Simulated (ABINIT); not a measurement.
# SnS2 (Berndtite-2T): G0W0 with ABINIT, start to end, part 3 of 3

Wanted: ground state, empty states, screening and self-energy for SnS2 (Berndtite-2T).

ABINIT 10.8.3; LDA and many-body steps on it, plane waves. Known limits of the many-body steps: not at the basis limit; no spin-orbit coupling; coarse k mesh.

So far. Step 4 (Empty states on the mesh, 3×3×2 mesh, 151 bands): On this mesh the gap is 1.718 eV. The earlier step found 1.276 eV, so this mesh misses an edge. Step 5 (Screening, 3×3×2 mesh, 143 bands, screening to 166 eV): Local fields lower ε∞ by 13 %. On a Γ-centred mesh this coarse the value itself is usually too large, while a short band sum pulls it down.

The database entry behind the starting cell differs from later determinations by our own check (c about 0.5 % short), so it need not match the best structure at ambient conditions.

## 6. Self-energy, 3×3×2 mesh, 143 bands, screening to 166 eV

The self-energy is evaluated for the states that the input lists, and the levels follow from it, in one-shot runs by the linearised quasiparticle equation.

This step: G0W0 on LDA, plane waves, norm-conserving pseudopotentials.

run.abi reads:

```
acell 3*1.0 Angstrom
rprim 
  3.639000000016 -0.000000000004 0.000000000000
  -1.819500000005 3.151466444388 0.000000000000
  0.000000000000 0.000000000000 5.868000000000
ntypat 2
znucl 50 16
natom 3
typat 1 2 2
xred 
  0.000000000000 0.000000000000 0.000000000000
  0.333333333333 0.666666666667 0.250000000000
  0.666666666667 0.333333333333 0.750000000000
pp_dirpath "pseudos"
pseudos "Sn.upf, S.upf"
ecut 38
ngkpt 3 3 2
nshiftk 1
shiftk 0 0 0
kptopt 1
chksymbreak 0
istwfk *1
occopt 1
irdwfk 1
optdriver 4
nband 143
gwcalctyp 0
ecutsigx 38
symsigma 1
nkptgw 2
kptgw 
  0.0000000000 0.0000000000 0.0000000000
  0.0000000000 0.0000000000 0.5000000000
bdgw 
  15 19
  16 19
ecuteps 6.1
irdscr 1
ppmodel 1
indata_prefix "in"
outdata_prefix "out"
tmpdata_prefix "tmp"
```

Started as:

```sh
$ OMP_NUM_THREADS=1 mpirun -n 8 abinit run.abi > log
```

Numbers of over 12 decimals in the logs are rounded to 6 here.

Output:

```text
.Version 10.8.3 of ABINIT. v10.8.2 released Aug 2026.

 Symmetries : space group P-3 m 1 (#164); Bravais hP (primitive hexag.)
[... echo of the input left out ...]
== DATASET  1 ==================================================================
-   mpi_nproc: 8, omp_nthreads: 1 (-1 if OMP is not activated)

--- !DatasetInfo
iteration_state: {dtset: 1, }
dimensions: {natom: 3, nkpt: 6, mband: 143, nsppol: 1, nspinor: 1, nspden: 1, mpw: 5155, }
cutoff_energies: {ecut:  38.0, pawecutdg:  -1.0, }
electrons: {nelect:   3.40000000E+01, charge:   0.00000000E+00, occopt:   1.00000000E+00, tsmear:   1.00000000E-02, }

 SIGMA: Calculation of the GW corrections

 Based on a program developped by R.W. Godby, V. Olevano, G. Onida, and L. Reining.
 Incorporated in ABINIT by V. Olevano, G.-M. Rignanese, and M. Torrent.
.Using double precision arithmetic ; gwpc =  8

[... cell and pseudopotentials left out ...]
--------------------------------------------------------------------------------

 ==== K-mesh for the wavefunctions ====
 Number of points in the irreducible wedge :     6
[... list of points left out ...]
 Together with 12 symmetry operations and time-reversal symmetry
 yields    18 points in the full Brillouin Zone.

 ==== Q-mesh for screening function ====
 Number of points in the irreducible wedge :     6
[... list of points left out ...]
 Together with 12 symmetry operations and time-reversal symmetry
 yields    18 points in the full Brillouin Zone.

 vcoul_init : cutoff-mode = AUXILIARY_FUNCTION
 q-points for optical limit:   1
     1)      0.000010    0.000020    0.000030
 setmesh: FFT mesh size selected  =    36x   36x   64
          total number of points  =        82944

 Number of electrons calculated from density =   34.0000; Expected =   34.0000
 average of density, n =  0.074868
 r_s =    1.4719
 omega_plasma =   26.3939 [eV]

 === KS Band Gaps ===
  >>>> For spin  1
   Minimum direct gap =   1.7180 [eV], located at k-point      :   0.0000  0.0000  0.0000
   Fundamental gap    =   1.7180 [eV], Top of valence bands at :   0.0000  0.0000  0.0000
                                       Bottom of conduction at :   0.0000  0.0000  0.0000
 SIGMA fundamental parameters:
 PLASMON POLE MODEL  1
 number of plane-waves for SigmaX                 5155
 number of plane-waves for SigmaC and W            313
 number of plane-waves for wavefunctions          5155
 number of bands                                   143
 number of independent spin polarizations            1
 number of spinorial components                      1
 number of k-points in IBZ                           6
 number of q-points in IBZ                           6
 number of symmetry operations                      12
 number of k-points in BZ                           18
 number of q-points in BZ                           18
 number of frequencies for dSigma/dE                 9
 frequency step for dSigma/dE [eV]                0.25
 number of omega for Sigma on real axis              0
 max omega for Sigma on real axis  [eV]           0.00
 zcut for avoiding poles [eV]                     0.10

 EPSILON^-1 parameters (SCR file):
 dimension of the eps^-1 matrix on file            313
 dimension of the eps^-1 matrix used               313
 number of plane-waves for wavefunctions          5155
 number of bands                                   143
 number of q-points in IBZ                           6
 number of frequencies                               2
 number of real frequencies                          1
 number of imag frequencies                          1

 matrix elements of self-energy operator (all in [eV])

 Perturbative Calculation

--- !SelfEnergy_ee
iteration_state: {dtset: 1, }
kpoint     : [   0.000,    0.000,    0.000, ]
spin       : 1
KS_gap     :    1.718
QP_gap     :    2.842
Delta_QP_KS:    1.124
data: !SigmaeeData |
     Band     E0 <VxcDFT>   SigX SigC(E0)      Z dSigC/dE  Sig(E)    E-E0       E
       15   4.298 -13.575 -16.272   2.074   0.768  -0.303 -14.054  -0.478   3.820
       16   4.298 -13.575 -16.272   2.074   0.768  -0.303 -14.054  -0.478   3.820
       17   4.679 -13.408 -16.030   1.962   0.770  -0.299 -13.916  -0.508   4.171
       18   6.397 -13.337  -8.914  -3.648   0.795  -0.258 -12.721   0.616   7.013
       19   8.122 -11.336  -6.319  -4.254   0.806  -0.241 -10.721   0.615   8.737

--- !SelfEnergy_ee
iteration_state: {dtset: 1, }
kpoint     : [   0.000,    0.000,    0.500, ]
spin       : 1
KS_gap     :    3.188
QP_gap     :    4.300
Delta_QP_KS:    1.112
data: !SigmaeeData |
     Band     E0 <VxcDFT>   SigX SigC(E0)      Z dSigC/dE  Sig(E)    E-E0       E
       16   4.442 -13.691 -16.347   2.036   0.768  -0.302 -14.167  -0.476   3.965
       17   4.442 -13.691 -16.347   2.036   0.768  -0.302 -14.167  -0.476   3.965
       18   7.629 -14.064  -9.461  -3.794   0.786  -0.272 -13.428   0.636   8.265
       19   8.197 -11.561  -6.500  -4.279   0.806  -0.240 -10.930   0.631   8.828

== END DATASET(S) ==============================================================
================================================================================

 -outvars: echo values of variables after computation  --------
           etotal      0.0000000000E+00
            nband         143
             nkpt           6
          spgroup         164
 [... the other variables as echoed above ...]

 Calculation completed.
```

Wall time 6.2 s (8 MPI ranks of Arm Neoverse V2, shared host); peak memory 1.3 GiB.

This step gave:

```yaml
g0w0_gap_on_the_points_computed: 2.842 eV
starting_gap_on_the_mesh: 1.718 eV
k_of_the_valence_top: 0, 0, 0
k_of_the_conduction_bottom: 0, 0, 0
z_at_the_valence_top: 0.77
z_at_the_conduction_bottom: 0.795
least_direct_g0w0_gap_on_the_computed_points: 2.842 eV
```

The gap on the mesh goes from 1.72 eV to 2.84 eV, a correction of +1.12 eV. The start differs from the 1.28 eV found before because the two sample other k points.

Limits: finite bands, cutoff and mesh; no spin-orbit coupling; coarse k mesh. v1 is the top filled band, c1 the lowest empty one. The levels before and after the correction (eV, zero at the valence-band top of each column):

```csv
,conduction bottom,valence top
Kohn-Sham,1.72,0.00
G0W0,2.84,0.00
```

```
             level  energy (eV)
Kohn-Sham  Γ v3-v2       -0.381
Kohn-Sham     Γ v1        0.000
Kohn-Sham     Γ c1        1.718
Kohn-Sham     Γ c2        3.443
     G0W0  Γ v3-v2       -0.351
     G0W0     Γ v1        0.000
     G0W0     Γ c1        2.842
     G0W0     Γ c2        4.566
```

## 7. Where the time went

Times are wall times on 8 MPI ranks of Arm Neoverse V2, shared host, good to a factor of about two.

```
                          step   time  share  memory (GiB)
                  ground state   12 s    9 %          0.65
bands along the symmetry lines   18 s   14 %          0.66
      empty states on the mesh   80 s   61 %            10
                     screening   15 s   11 %           1.4
                   self-energy  6.2 s    5 %           1.3
```

## 8. Results

| Item | Value |
| --- | --- |
| LDA gap | 1.23 eV, indirect |
| G0W0 gap on the mesh | 2.84 eV |
| G0W0 gap over the zone (rigid shift) | 2.35 eV |
| GW settings | 3×3×2 mesh, 143 bands, screening to 166 eV, Godby-Needs plasmon pole |
| known limits | not at the basis limit; no spin-orbit coupling; coarse k mesh |

G0W0 moves the gap on the mesh from 1.72 eV to 2.84 eV (+1.12 eV), with Z of 0.77 and 0.80 at the edges. The mesh misses the band edges by 0.49 eV in all; a rigid shift gives 2.35 eV for the zone. Local fields lower the RPA ε∞ on this mesh from 14.74 to 12.76; a Γ-centred mesh this coarse tends to raise both, most where the direct gap is narrow, while a short band sum lowers them. Only 2 of the mesh's irreducible points were corrected, so a valley elsewhere could overtake. The dearest step here is «empty states on the mesh». Bands and cutoff are finite, so the gap is not at the basis limit. The miss can reach some tenths of an eV and take either sign; the mesh is an error of its own. In the G0W0 run levels were corrected at 2 k points alone, so a gap called «on the mesh» is the least over those, and an edge elsewhere would be missed. A denser mesh or path gives a starting gap of 1.23 eV: the GW mesh misses a band edge, so its gaps are not the fundamental one. The 3×3×2 mesh is coarse for this cell, which bears on the long-range parts of exchange and screening. The many-body steps are scalar-relativistic: spin-orbit coupling is not in them.

[Paths, hosts, dates, memory and timing lines, banners, echoed tables and standing remarks are left out of the program output.]

[Logs are printed without paths, hosts, clocks, repeated set-up lines and the standing remarks that a program may print on its own settings, such as how far it seeks lower states.]

[Runs of the session that timed out or met a known fault of the program may be left out.]

[Hosts, paths, dates, database ids (printed as entryN), source tags and the programs' standing remarks are cut or masked in the printed files.]

[G0W0 gaps are taken among the corrected bands and points alone; a level outside them can change the order at an edge.]

[Where the unnamed code stands beside ABINIT at settings called matched, ABINIT's density can come from a denser mesh and the files from another edition; pairs whose starting gaps differed by over 0.03 eV were left out, so agreement reads better than it is.]
